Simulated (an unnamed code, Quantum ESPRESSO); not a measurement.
# K2Te (Fm-3m): zone-centre phonons, part 2 of 3

Aim: the zone-centre modes of K2Te (Fm-3m).

Quantum ESPRESSO 7.5; DFT LDA, scalar-relativistic, plane waves, PseudoDojo norm-conserving pseudopotentials.

So far. Step 2 (A probe with smearing): A gap of 2.0 eV opens on this mesh, so the crystal is taken as an insulator; the start stands at -1.3 GPa. Step 4 (Ground state): The cell stands at -0.16 GPa, close enough for phonons. The relaxed cell has a = 7.921 Å (conventional setting).

The database entry behind the starting cell differs from later determinations by our own check (0.1 to 0.3 % short, probably kX units), so it need not match the best structure at ambient conditions.

### Step 5. Zone-centre response

At q = 0 one unit cell holds all displacements; symmetry groups them into irreducible representations that are solved one by one. The response to a field gives ε∞ and the Born charges, which polar modes need.

Contents of ph.in:

```
phonons
&INPUTPH
  prefix = 'x'
  outdir = './tmp'
  fildyn = 'g.dyn'
  tr2_ph = 1.0d-18
  epsil  = .true.
/
0.000000000 0.000000000 0.000000000
```

Started as:

```console
OMP_NUM_THREADS=1 mpirun -n 4 ph.x -nk 4 -in ph.in > ph.out
```

Log:

```text
[banners, grids, parts of the stress and lines that vanish by symmetry left out]
[banner, memory and clock lines left out]
Program PHONON v.7.5

     ./tmp/x.save/

     IMPORTANT: XC functional enforced from input :
     Exchange-correlation= PW
                           (   1   4   0   0   0   0   0)
     Any further DFT definition will be discarded
     Please, verify this is what you really want

     G-vector sticks info

     Reading collected, re-writing distributed wavefunctions in ./tmp/

     Number and degeneracy of irreps per q-point
       N         xq(1)         xq(2)         xq(3)   N irreps
       1   0.000000000   0.000000000   0.000000000       3
        3   3   3

     Calculation of q =    0.0000000   0.0000000   0.0000000

     phonons

     bravais-lattice index     =            0
     lattice parameter (alat)  =      10.5842  a.u.
     unit-cell volume          =     838.4063 (a.u.)^3
     number of atoms/cell      =            3
     number of atomic types    =            2
     kinetic-energy cut-off    =      68.0000  Ry
     charge density cut-off    =     272.0000  Ry
     convergence threshold     =      1.0E-18
     beta                      =       0.7000
     number of iterations used =            4
     Exchange-correlation= PW
                           (   1   4   0   0   0   0   0)

     celldm(1)=   10.58416  celldm(2)=    0.00000  celldm(3)=    0.00000
     celldm(4)=    0.00000  celldm(5)=    0.00000  celldm(6)=    0.00000

     crystal axes: (cart. coord. in units of alat)
               a(1) = ( -0.7071  0.0000  0.7071 )
               a(2) = (  0.0000  0.7071  0.7071 )
               a(3) = ( -0.7071  0.7071  0.0000 )

     reciprocal axes: (cart. coord. in units 2 pi/alat)
               b(1) = ( -0.7071 -0.7071  0.7071 )
               b(2) = (  0.7071  0.7071  0.7071 )
               b(3) = ( -0.7071  0.7071 -0.7071 )

     Atoms inside the unit cell:

     Cartesian axes

     site n.  atom      mass           positions (alat units)
        1  K      39.0983   tau(    1) = (   -1.06066    1.06066    1.06066  )
        2  K      39.0983   tau(    2) = (   -0.35355    0.35355    0.35355  )
        3  Te    127.6000   tau(    3) = (    0.00000    0.00000    0.00000  )

     Computing dynamical matrix for
                    q = (   0.0000000   0.0000000   0.0000000 )

     49 Sym.Ops. (with q -> -q+G )

     G cutoff =  771.8309  (  63375 G-vectors)     FFT grid: ( 60, 60, 60)
     number of k points=    16
                       cart. coord. in units 2pi/alat
        k(    1) = (   0.0000000   0.0000000   0.0000000), wk =   0.0092593
        k(    2) = (  -0.1178511   0.1178511  -0.1178511), wk =   0.0740741
        k(    3) = (  -0.2357023   0.2357023  -0.2357023), wk =   0.0740741
        [... further k-points left out ...]

     PseudoPot. # 1 for K  read from file:
     ./pseudo/K.upf
     Pseudo is Norm-conserving + core correction, Zval =  9.0
     Using radial grid of 2170 points,  6 beta functions with:
                l(1) =   0
                l(2) =   0
                l(3) =   1
                l(4) =   1
                l(5) =   2
                l(6) =   2

     PseudoPot. # 2 for Te read from file:
     ./pseudo/Te.upf
     Pseudo is Norm-conserving + core correction, Zval = 16.0
     Using radial grid of 1278 points,  6 beta functions with:
                l(1) =   0
                l(2) =   0
                l(3) =   1
                l(4) =   1
                l(5) =   2
                l(6) =   2

     Mode symmetry, O_h (m-3m)  point group:

     Electric field:
     Dielectric constant
     Born effective charges as d Force / d E

     Atomic displacements:
     There are    3 irreducible representations

     Representation     1      3 modes -  To be done

     Representation     2      3 modes -  To be done

     Representation     3      3 modes -  To be done

     Alpha used in Ewald sum =   2.6000

     Electric Fields Calculation

      thresh= 1.000E-02 alpha_mix =  0.700 |ddv_scf|^2 =  1.879E-07

      thresh= 4.335E-05 alpha_mix =  0.700 |ddv_scf|^2 =  4.073E-08

      thresh= 2.018E-05 alpha_mix =  0.700 |ddv_scf|^2 =  5.278E-10

      thresh= 2.297E-06 alpha_mix =  0.700 |ddv_scf|^2 =  2.402E-11

      thresh= 4.901E-07 alpha_mix =  0.700 |ddv_scf|^2 =  2.162E-12

      thresh= 1.470E-07 alpha_mix =  0.700 |ddv_scf|^2 =  1.238E-14

      thresh= 1.113E-08 alpha_mix =  0.700 |ddv_scf|^2 =  5.645E-16

      thresh= 2.376E-09 alpha_mix =  0.700 |ddv_scf|^2 =  1.958E-18

      thresh= 1.399E-10 alpha_mix =  0.700 |ddv_scf|^2 =  1.451E-19

     End of electric fields calculation

          Dielectric constant in cartesian axis

          (       3.629949140       0.000000000       0.000000000 )
          (       0.000000000       3.629949140      -0.000000000 )
          (       0.000000000      -0.000000000       3.629949140 )

          Effective charges (d Force / dE) in cartesian axis without acoustic sum rule applied (asr)

           atom    1  K     Mean Z*:        0.92756
      Ex  (        0.92756       -0.00000        0.00000 )
      Ey  (        0.00000        0.92756        0.00000 )
      Ez  (       -0.00000        0.00000        0.92756 )
           atom    2  K     Mean Z*:        0.92756
      Ex  (        0.92756       -0.00000       -0.00000 )
      Ey  (       -0.00000        0.92756       -0.00000 )
      Ez  (       -0.00000       -0.00000        0.92756 )
           atom    3  Te    Mean Z*:       -1.85986
      Ex  (       -1.85986       -0.00000        0.00000 )
      Ey  (       -0.00000       -1.85986        0.00000 )
      Ez  (       -0.00000        0.00000       -1.85986 )

          Effective charges Sum: Mean:       -0.00474
             -0.00474       -0.00000       -0.00000
             -0.00000       -0.00474        0.00000
              0.00000        0.00000       -0.00474

          Effective charges (d Force / dE) in cartesian axis with asr applied:
           atom    1  K     Mean Z*:        0.92914
      E*x (        0.92914        0.00000        0.00000 )
      E*y (        0.00000        0.92914        0.00000 )
      E*z (        0.00000        0.00000        0.92914 )
           atom    2  K     Mean Z*:        0.92914
      E*x (        0.92914        0.00000       -0.00000 )
      E*y (        0.00000        0.92914       -0.00000 )
      E*z (        0.00000       -0.00000        0.92914 )
           atom    3  Te    Mean Z*:       -1.85828
      E*x (       -1.85828       -0.00000        0.00000 )
      E*y (       -0.00000       -1.85828        0.00000 )
      E*z (       -0.00000        0.00000       -1.85828 )

     Representation #   1 modes #   1   2   3

     Self-consistent Calculation

      thresh= 1.000E-02 alpha_mix =  0.700 |ddv_scf|^2 =  1.988E-07

      thresh= 4.458E-05 alpha_mix =  0.700 |ddv_scf|^2 =  4.185E-08

      thresh= 2.046E-05 alpha_mix =  0.700 |ddv_scf|^2 =  1.674E-10

      thresh= 1.294E-06 alpha_mix =  0.700 |ddv_scf|^2 =  1.602E-12

      thresh= 1.266E-07 alpha_mix =  0.700 |ddv_scf|^2 =  1.036E-14

[...]
End of self-consistent calculation

     Convergence has been achieved

     Representation #   2 modes #   4   5   6

     Self-consistent Calculation

[...]
End of self-consistent calculation

     Convergence has been achieved

     Representation #   3 modes #   7   8   9

     Self-consistent Calculation

[...]
thresh= 3.384E-05 alpha_mix =  0.700 |ddv_scf|^2 =  2.315E-08

      thresh= 1.521E-05 alpha_mix =  0.700 |ddv_scf|^2 =  3.411E-10

      thresh= 1.847E-06 alpha_mix =  0.700 |ddv_scf|^2 =  1.967E-11

      thresh= 4.436E-07 alpha_mix =  0.700 |ddv_scf|^2 =  1.043E-13

      thresh= 3.230E-08 alpha_mix =  0.700 |ddv_scf|^2 =  5.347E-16

      thresh= 2.312E-09 alpha_mix =  0.700 |ddv_scf|^2 =  1.248E-17

      thresh= 3.533E-10 alpha_mix =  0.700 |ddv_scf|^2 =  3.475E-20

     End of self-consistent calculation

     Convergence has been achieved

     Number of q in the star =    1
     List of q in the star:
          1   0.000000000   0.000000000   0.000000000

          Dielectric constant in cartesian axis

          (       3.629949140       0.000000000       0.000000000 )
          (       0.000000000       3.629949140      -0.000000000 )
          (       0.000000000      -0.000000000       3.629949140 )

          Effective charges (d Force / dE) in cartesian axis without acoustic sum rule applied (asr)

           atom    1  K     Mean Z*:        0.92756
      Ex  (        0.92756       -0.00000        0.00000 )
      Ey  (        0.00000        0.92756        0.00000 )
      Ez  (       -0.00000        0.00000        0.92756 )
           atom    2  K     Mean Z*:        0.92756
      Ex  (        0.92756       -0.00000       -0.00000 )
      Ey  (       -0.00000        0.92756       -0.00000 )
      Ez  (       -0.00000       -0.00000        0.92756 )
           atom    3  Te    Mean Z*:       -1.85986
      Ex  (       -1.85986       -0.00000        0.00000 )
      Ey  (       -0.00000       -1.85986        0.00000 )
      Ez  (       -0.00000        0.00000       -1.85986 )

          Effective charges Sum: Mean:       -0.00474
             -0.00474       -0.00000       -0.00000
             -0.00000       -0.00474        0.00000
              0.00000        0.00000       -0.00474

          Effective charges (d Force / dE) in cartesian axis with asr applied:
           atom    1  K     Mean Z*:        0.92914
      E*x (        0.92914        0.00000        0.00000 )
      E*y (        0.00000        0.92914        0.00000 )
      E*z (        0.00000        0.00000        0.92914 )
           atom    2  K     Mean Z*:        0.92914
      E*x (        0.92914        0.00000       -0.00000 )
      E*y (        0.00000        0.92914       -0.00000 )
      E*z (        0.00000       -0.00000        0.92914 )
           atom    3  Te    Mean Z*:       -1.85828
      E*x (       -1.85828       -0.00000        0.00000 )
      E*y (       -0.00000       -1.85828        0.00000 )
      E*z (       -0.00000        0.00000       -1.85828 )

     Diagonalizing the dynamical matrix

     q = (    0.000000000   0.000000000   0.000000000 )

 **************************************************************************
     freq (    1) =      -0.052183 [THz] =      -1.740638 [cm-1]
     freq (    2) =      -0.052183 [THz] =      -1.740638 [cm-1]
     freq (    3) =      -0.052183 [THz] =      -1.740638 [cm-1]
     freq (    4) =       3.445866 [THz] =     114.941714 [cm-1]
     freq (    5) =       3.445866 [THz] =     114.941714 [cm-1]
     freq (    6) =       3.445866 [THz] =     114.941714 [cm-1]
     freq (    7) =       3.528467 [THz] =     117.696988 [cm-1]
     freq (    8) =       3.528467 [THz] =     117.696988 [cm-1]
     freq (    9) =       3.528467 [THz] =     117.696988 [cm-1]
 **************************************************************************

     Mode symmetry, O_h (m-3m)  point group:

     freq (   1-   3) =         -1.7  [cm-1]   --> T_1u G_15  G_4- I
     freq (   4-   6) =        114.9  [cm-1]   --> T_1u G_15  G_4- I
     freq (   7-   9) =        117.7  [cm-1]   --> T_2g G_25' G_5+ R
```

Numbers from this step:

| Property | Result |
| --- | --- |
| miss of the charge sum rule | 0.004740 e |
| largest acoustic frequency at the zone centre before the sum rule | -1.74 cm⁻¹ |
| highest optical zone-centre mode (no LO-TO term) | 117.7 cm⁻¹ |
| lowest optical zone-centre mode | 114.9 cm⁻¹ |
| mean high-frequency dielectric constant | 3.630 |
| largest Born charge in size (third of the trace) | 1.860 e |

Born charge (rows field, columns displacement), before the sum rule (e), principal values of the symmetric part by kind of site:

| atom | atoms with these values | low | middle | high | mean |
| --- | --- | --- | --- | --- | --- |
| K1 | 2 | 0.93 | 0.93 | 0.93 | 0.93 |
| Te3 | 1 | -1.86 | -1.86 | -1.86 | -1.86 |

In full for Te3:

```
-1.86  0.00  0.00
 0.00 -1.86  0.00
 0.00  0.00 -1.86
```

High-frequency dielectric tensor:

```
3.63 0.00 0.00
0.00 3.63 0.00
0.00 0.00 3.63
```

The acoustic modes at Γ come out as far as 1.7 cm⁻¹ from zero, where they should vanish, a small numerical error; the Born charges miss their sum rule by 0.0047 e, which is good.

### Step 6. Zone-centre analysis

A rigid shift of the crystal must cost nothing, but grids and finite bases break this; the acoustic sum rule is imposed before the matrix is diagonalised again. With Born charges the intensities follow, and the static dielectric tensor.

Contents of dynmat.in:

```
&INPUT
  fildyn = 'g.dyn'
  asr    = 'simple'
  fileig = 'dynmat.eig'
  lperm  = .true.
/
```

Started as:

```console
dynmat.x -in dynmat.in > dynmat.out
```

Log:

```text
[banner, memory and clock lines left out]
Program DYNMAT v.7.5

     Reading Dynamical Matrix from file g.dyn
     ...Force constants read
     ...epsilon and Z* read
     A direction for q was not specified:TO-LO splitting will be absent

     Polarizability (A^3 units)
     multiply by 0.532864 for Clausius-Mossotti correction
        26.001320    0.000000    0.000000
         0.000000   26.001320   -0.000000
         0.000000   -0.000000   26.001320

     IR activities are in (D/A)^2/amu units

# mode   [cm-1]    [THz]      IR
    1     -0.00   -0.0000    0.0000
    2     -0.00   -0.0000    0.0000
    3      0.00    0.0000    0.0000
    4    114.95    3.4462    1.6432
    5    114.95    3.4462    1.6432
    6    114.95    3.4462    1.6432
    7    117.71    3.5288    0.0000
    8    117.71    3.5288    0.0000
    9    117.71    3.5288    0.0000

Electronic dielectric permittivity tensor (relative, adimensional)
         3.629949    0.000000    0.000000
         0.000000    3.629949   -0.000000
         0.000000   -0.000000    3.629949

 ... with zone-center polar mode contributions
         5.764629    0.000000    0.000000
         0.000000    5.764629    0.000000
         0.000000    0.000000    5.764629

[end of the log left out, with the tail of the file of modes that dynmat.x writes under the same name]
```

Read from the output:

```
lowest optical zone-centre mode : 115.0 cm⁻¹
mean static dielectric constant : 5.765
```

Unit eigenvectors of the mass-weighted matrix after the sum rule; no LO-TO term. The modes at Γ (shares of kinetic energy by element, %):

| mode | frequency (cm⁻¹) | K % | Te % |
| --- | --- | --- | --- |
| 1 | 0.0 | 38 | 62 |
| 2 | 0.0 | 38 | 62 |
| 3 | 0.0 | 38 | 62 |
| 4 | 115.0 | 62 | 38 |
| 5 | 115.0 | 62 | 38 |
| 6 | 115.0 | 62 | 38 |
| 7 | 117.7 | 100 | 0 |
| 8 | 117.7 | 100 | 0 |
| 9 | 117.7 | 100 | 0 |

Displacements in mode 4 (115.0 cm⁻¹), the largest set to 1:
```
K1   0.00 -1.00  0.00
K2   0.00 -1.00  0.00
Te3  0.00  0.61  0.00
```

Displacements in mode 7 (117.7 cm⁻¹), the largest set to 1:
```
K1  -0.12  1.00  0.00
K2   0.12 -1.00  0.00
Te3  0.00  0.00  0.00
```

Degenerate modes summed, no LO-TO term. Lines of the infrared spectrum (strongest = 100):

| position (cm⁻¹) | lines merged | IR intensity, relative |
| --- | --- | --- |
| 115 | 3 | 100 |
| 118 | 3 | 0.0 |

Static dielectric tensor (ions relaxed, fixed cell):

```
5.76 0.00 0.00
0.00 5.76 0.00
0.00 0.00 5.76
```

The rule moves no optical mode by more than 0.1 cm⁻¹.

### Step 7. Sum rules set otherwise (asr crystal)

The rule can be imposed in more than one way; the choices should agree where the raw error is small.

Contents of dynmat.in:

```
&INPUT
  fildyn = 'g.dyn'
  asr    = 'crystal'
  fileig = 'dynmat.eig'
  lperm  = .true.
/
```

Started as:

```console
dynmat.x -in dynmat.in > dynmat.out
```

Log:

```text
[banner, memory and clock lines left out]
Program DYNMAT v.7.5

     Reading Dynamical Matrix from file g.dyn
     ...Force constants read
     ...epsilon and Z* read
     Acoustic Sum Rule: || Z*(ASR) - Z*(orig)|| =    4.738329E-03
     Acoustic Sum Rule: ||dyn(ASR) - dyn(orig)||=    3.788720E-05
     A direction for q was not specified:TO-LO splitting will be absent

     Polarizability (A^3 units)
     multiply by 0.532864 for Clausius-Mossotti correction
        26.001320    0.000000    0.000000
         0.000000   26.001320   -0.000000
         0.000000   -0.000000   26.001320

     IR activities are in (D/A)^2/amu units

# mode   [cm-1]    [THz]      IR
    1     -0.00   -0.0000    0.0000
    2      0.00    0.0000    0.0000
    3      0.00    0.0000    0.0000
    4    114.94    3.4457    1.6432
    5    114.94    3.4457    1.6432
    6    114.94    3.4457    1.6432
    7    117.70    3.5285    0.0000
    8    117.70    3.5285    0.0000
    9    117.70    3.5285    0.0000

Electronic dielectric permittivity tensor (relative, adimensional)
         3.629949    0.000000    0.000000
         0.000000    3.629949   -0.000000
         0.000000   -0.000000    3.629949

 ... with zone-center polar mode contributions
         5.765314    0.000000   -0.000000
         0.000000    5.765314    0.000000
        -0.000000    0.000000    5.765314

[end of the log left out, with the tail of the file of modes that dynmat.x writes under the same name]
```

This step gave:

```yaml
lowest_optical_zone_centre_mode: 114.9 cm⁻¹
```

Zone-centre frequencies as printed; negative means imaginary. Modes:

```
mode  frequency (cm⁻¹)
   1                 0
   2                 0
   3                 0
   4             114.9
   5             114.9
   6             114.9
   7             117.7
   8             117.7
   9             117.7
```

Against the first rule no mode moves by more than 0.1 cm⁻¹.

### Step 8. Sum rules set otherwise: a sum rule for molecules or wires on a crystal

This rule also removes rotations, which suits wires and not a crystal; it is tried to see the harm.

Contents of dynmat.in:

```
&INPUT
  fildyn = 'g.dyn'
  asr    = 'one-dim'
  fileig = 'dynmat.eig'
  lperm  = .true.
/
```

Started as:

```console
dynmat.x -in dynmat.in > dynmat.out
```

Log:

```text
[banner, memory and clock lines left out]
Program DYNMAT v.7.5

     Reading Dynamical Matrix from file g.dyn
     ...Force constants read
     ...epsilon and Z* read
asr rotation axis in 1D system=    3
     Acoustic Sum Rule: || Z*(ASR) - Z*(orig)|| =    1.720436E+00
     Acoustic Sum Rule: ||dyn(ASR) - dyn(orig)||=    6.315102E-02
     A direction for q was not specified:TO-LO splitting will be absent

     Polarizability (A^3 units)
     multiply by 0.532864 for Clausius-Mossotti correction
        26.001320    0.000000    0.000000
         0.000000   26.001320   -0.000000
         0.000000   -0.000000   26.001320

     IR activities are in (D/A)^2/amu units

# mode   [cm-1]    [THz]      IR
    1     -0.00   -0.0000    0.0000
    2     -0.00   -0.0000    0.0000
    3      0.00    0.0000    0.0000
    4      0.00    0.0000    0.0000
    5    114.94    3.4457    1.6432
    6    114.94    3.4457    1.6432
    7    117.70    3.5285    0.0000
    8    117.70    3.5285    0.0000
    9    121.62    3.6460    1.0503

Electronic dielectric permittivity tensor (relative, adimensional)
         3.629949    0.000000    0.000000
         0.000000    3.629949   -0.000000
         0.000000   -0.000000    3.629949

 ... with zone-center polar mode contributions
         5.307156   -0.458158    0.000000
        -0.458158    5.307156   -0.000000
         0.000000   -0.000000    5.765314

[end of the log left out, with the tail of the file of modes that dynmat.x writes under the same name]
```

The program raised no error, yet the settings are not those of a careful run.

The fault: a sum rule for molecules or wires on a crystal; 1 optical mode is projected out to zero frequency, as if it were a rotation, and the static dielectric tensor is spoilt.

For a crystal the rule has to be 'simple' or 'crystal'.

Zone-centre frequencies as printed; negative means imaginary. Modes:

```csv
mode,frequency (cm⁻¹)
1,0
2,0
3,0
4,0
5,114.9
6,114.9
7,117.7
8,117.7
9,121.6
```

### Step 9. Modes along a direction of q (1 0 0)

A longitudinal polar mode sets up a macroscopic field that stiffens it; the term hangs on the direction from which q goes to zero.

Contents of dynmat.in:

```
&INPUT
  fildyn = 'g.dyn'
  asr    = 'simple'
  fileig = 'dynmat.eig'
  q(1)   = 1.0
  q(2)   = 0.0
  q(3)   = 0.0
/
```

Started as:

```console
dynmat.x -in dynmat.in > dynmat.out
```

Log:

```text
[banner, memory and clock lines left out]
Program DYNMAT v.7.5

     Reading Dynamical Matrix from file g.dyn
     ...Force constants read
     ...epsilon and Z* read

     Polarizability (A^3 units)
     multiply by 0.532864 for Clausius-Mossotti correction
        26.001320    0.000000    0.000000
         0.000000   26.001320   -0.000000
         0.000000   -0.000000   26.001320

     IR activities are in (D/A)^2/amu units

# mode   [cm-1]    [THz]      IR
    1     -0.00   -0.0000    0.0000
    2     -0.00   -0.0000    0.0000
    3      0.00    0.0000    0.0000
    4    114.95    3.4462    1.6432
    5    114.95    3.4462    1.6432
    6    117.71    3.5288    0.0000
    7    117.71    3.5288    0.0000
    8    117.71    3.5288    0.0000
    9    144.86    4.3429    1.6432

[end of the log left out, with the tail of the file of modes that dynmat.x writes under the same name]
```

Numbers from this step:

* highest mode moved by the LO-TO term: 144.9 cm⁻¹

Zone-centre frequencies as printed; negative means imaginary. Modes:

```csv
mode,frequency (cm⁻¹)
1,0
2,0
3,0
4,115
5,115
6,117.7
7,117.7
8,117.7
9,144.9
```

The field moves one mode, from 115 to 145 cm⁻¹; the others stay.

(Part 2 of 3 ends here.)

[Host names and launcher messages were left out of these logs when they were recorded.]

[Logs are printed without paths, hosts, clocks, repeated set-up lines and the standing remarks that a program may print on its own settings, such as how far it seeks lower states.]

[Hosts, paths, dates, database ids (printed as entryN), source tags and the programs' standing remarks are cut or masked in the printed files.]
